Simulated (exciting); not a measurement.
# Spin-orbit splitting of the Al 2p core level from the computed doublets of Si and P

The 2p photoemission line of aluminium is a close doublet, and at laboratory resolution its two components overlap. Anyone who fits such a spectrum to separate metal from oxide, or surface from bulk, must know the separation and the relative areas of the components, or the fit may take a spin-orbit partner for a chemical shift. We estimate the separation from a hydrogen-like formula, with the screening taken from the next two elements in the row.

## The splitting in a screened Coulomb field

For an electron in a central potential energy $V(r)$, the spin-orbit term to first order is

$$H_{so}=\xi\,\mathbf l\cdot\mathbf s,\qquad \xi=\frac{\hbar^2}{2m^2c^2}\left\langle\frac1r\frac{dV}{dr}\right\rangle ,$$

with $\mathbf l$ and $\mathbf s$ in units of $\hbar$. The product $\mathbf l\cdot\mathbf s$ equals $l/2$ for $j=l+\tfrac12$ and $-(l+1)/2$ for $j=l-\tfrac12$, so the levels lie $\Delta=\xi(l+\tfrac12)$ apart. Weighted by their degeneracies $2j+1$, the two shifts cancel and the centre of gravity stays in place.

The main approximation is to replace the true field by that of a point charge $Z^*=Z-\sigma$. Then $(1/r)\,dV/dr$ is proportional to $Z^*/r^3$, and hydrogen-like orbitals give

$$\langle r^{-3}\rangle=\frac{Z^{*3}}{a_B^3\,n^3\,l(l+\tfrac12)(l+1)} .$$

With $e^2/4\pi\varepsilon_0=2\,\mathrm{Ry}\,a_B$ and $\hbar/mc=\alpha a_B$, this becomes

$$\Delta=K(Z-\sigma)^4,\qquad K=\frac{\alpha^2\,\mathrm{Ry}}{n^3\,l(l+1)} .$$

The coupling weighs the field close to the nucleus, so this $\sigma$ is smaller than the screening constant that would reproduce the binding energy.

Photoemission leaves a hole. The $j=l+\tfrac12$ electrons are the less tightly bound, so their line has the lower binding energy. The areas follow the degeneracies, $(l+1):l$.

## Numbers for aluminium

The two reference splittings are computed Dirac core-level differences, for Si in SiC and for P in NbPSe. Starting structures of one or more of these runs came from the Crystallography Open Database.

| quantity | symbol | value | unit | origin |
| --- | --- | --- | --- | --- |
| principal quantum number | $n$ | 2 | – | label of the shell |
| orbital quantum number | $l$ | 1 | – | label of the shell |
| atomic number of Al | $Z$ | 13 | – | periodic table |
| atomic number of Si | $Z_a$ | 14 | – | periodic table |
| 2p spin-orbit splitting of Si from the Dirac core levels of an all-electron ground-state calculation on SiC | $\Delta_a$ | 0.650 | eV | computed [1] |
| atomic number of P | $Z_b$ | 15 | – | periodic table |
| 2p spin-orbit splitting of P from the Dirac core levels of an all-electron ground-state calculation on NbPSe | $\Delta_b$ | 0.910 | eV | computed [2] |

[1] Computed: exciting, all-electron LAPW+lo DFT, PBE, ZORA valence, Dirac core, self-consistent field.

[2] Computed: exciting, all-electron LAPW+lo DFT, LDA, ZORA valence, Dirac core, self-consistent field.

Constants: $hc$ = 1239.8 eV nm; $e^2/4\pi\varepsilon_0$ = 14.4 eV Å; $\mathrm{Ry}$ = 13.606 eV.

**Prefactor.** With $hc=12398\ \mathrm{eV\,Å}$, the fine-structure constant is

$$\alpha=\frac{e^2}{4\pi\varepsilon_0\hbar c}=\frac{2\pi\times14.4\ \mathrm{eV\,Å}}{12398\ \mathrm{eV\,Å}}=0.007298,$$

and therefore

$$K=\frac{0.007298^2\times13.606\ \mathrm{eV}}{2^3\times1\times2}=4.529\times10^{-5}\ \mathrm{eV}.$$

**Screening.** We invert the formula for each reference element:

$$\sigma_a=14-\left(\frac{0.650}{4.529\times10^{-5}}\right)^{1/4}=3.055,$$

$$\sigma_b=15-\left(\frac{0.910}{4.529\times10^{-5}}\right)^{1/4}=3.094 .$$

**Splitting.** With the silicon value unchanged,

$$\Delta^{(1)}=4.529\times10^{-5}\ \mathrm{eV}\times(13-3.055)^4=0.443\ \mathrm{eV}.$$

If $\sigma$ is instead linear in $Z$, its extrapolation to aluminium is

$$\sigma(13)=3.055+(3.094-3.055)\times\frac{13-14}{15-14}=3.016,$$

$$\Delta^{(2)}=4.529\times10^{-5}\ \mathrm{eV}\times(13-3.016)^4=0.450\ \mathrm{eV}.$$

**Line positions.** The spin-orbit constant is $\xi=0.450\ \mathrm{eV}/1.5=0.300\ \mathrm{eV}$. Measured in binding energy from the centre of gravity, the lines lie at

$$\delta_{3/2}=-\frac{0.300\ \mathrm{eV}\times1}{2}=-0.150\ \mathrm{eV},\qquad \delta_{1/2}=+\frac{0.300\ \mathrm{eV}\times2}{2}=+0.300\ \mathrm{eV}.$$

The area ratio is $I_{3/2}/I_{1/2}=(1+1)/1=2$. The stronger line thus lies half as far from the centre as the weaker one, as the weighting requires.

## Against the measured doublet

The reference is a synchrotron photoemission value for clean Al(111), taken with 150 eV photons.

| quantity | this estimate | held against | unit | estimate less reference |
| --- | --- | --- | --- | --- |
| splitting, two-element screening, against measurement (Al 2p core-level spin-orbit splitting) | 0.450 | 0.40 (a) | eV | +0.0500 (+12.5 %) |
| splitting, one-element screening, against the same measurement | 0.443 | 0.40 (a) | eV | +0.0430 (+10.7 %) |

(a) Measured: "Honeycomb Boron on Al(111): From the Concept of Borophene to the Two-Dimensional Boride" (2021, PubMed Central 8482755); synchrotron XPS, 150 eV photons; clean Al(111) single crystal.

Both estimates are too large by roughly a tenth. Fits often hold a core splitting fixed, so the reference may be partly a convention, uncertain by perhaps a hundredth or two of an electronvolt. That is too little to remove the miss.

The extrapolation of $\sigma$ is not a likely cause. A shift $\delta\sigma$ changes the splitting by the fraction $-4\,\delta\sigma/Z^*$, and $Z^*$ is about 10 here. Reaching the measured value would take a $\sigma$ larger by about 0.3, whereas the whole step from Si to P is 0.039. That step is itself poorly determined: a change of 0.01 eV in the silicon splitting would shift $\sigma_a$ by as much, and the two references were computed with different functionals, PBE and LDA.

The prefactor is not to blame either. With $\sigma$ linear in $Z$, $\Delta^{1/4}=K^{1/4}(Z-\sigma)$ is a straight line through the two reference points, whatever the value of $K$. The second estimate is therefore an extrapolation of the computed doublets, and a fractional error common to both passes to aluminium in full.

Such a common error is to be expected. A Dirac electron in a static mean potential lacks the magnetic coupling of its spin to the orbital motion of the other electrons. In light atoms this coupling reduces a 2p splitting by several percent (a rough size), which has the right sign and could account for a good part of the miss. Contraction of the shell around the hole, absent from a ground-state calculation, would widen the doublet and so cannot explain the excess.

The one-element estimate lies slightly closer to experiment only because its lack of drift offsets a little of this excess. For fitting aluminium metal, the measured splitting is the better choice; the estimate supports its size to about a tenth.

## Where the formula holds

- **Temperature, size and doping.** The splitting belongs to the inner atom and hardly responds to any of these. They shift or broaden both lines together, and a change of compound does much the same.
- **Strength of the coupling.** The first-order formula needs $(\alpha Z^*)^2\ll1$. For Al this is about half a percent. In heavy elements the radial functions of the two $j$ levels differ, and the Dirac equation must be solved for each.
- **Open valence shells.** Where the hole couples by exchange to unpaired d or f electrons, a multiplet replaces the simple doublet. Aluminium metal has no such shell.
- **Low-symmetry surroundings.** A non-cubic field can split the $j=\tfrac32$ level. Once that splitting is comparable with $\Delta$, both terms must be diagonalised together.
- **Areas.** The 2:1 ratio is statistical. Near the photoemission threshold, or with photoelectron diffraction from a single crystal, the measured ratio can depart from it.

Wall times in the study that this comes from, which may hold more runs than are used here (exciting, SCF), on shared hosts:

| level | formula | atoms | k-mesh | hardware | wall time |
| --- | --- | --- | --- | --- | --- |
| PBE, LAPW | SiC | 2 | 6×6×6 | 4 MPI ranks of Arm Neoverse V1 | 14 s |
| LDA, LAPW | NbPSe | 6 | 3×4×4 | 2 MPI ranks of Arm Neoverse V1 | 3 min |
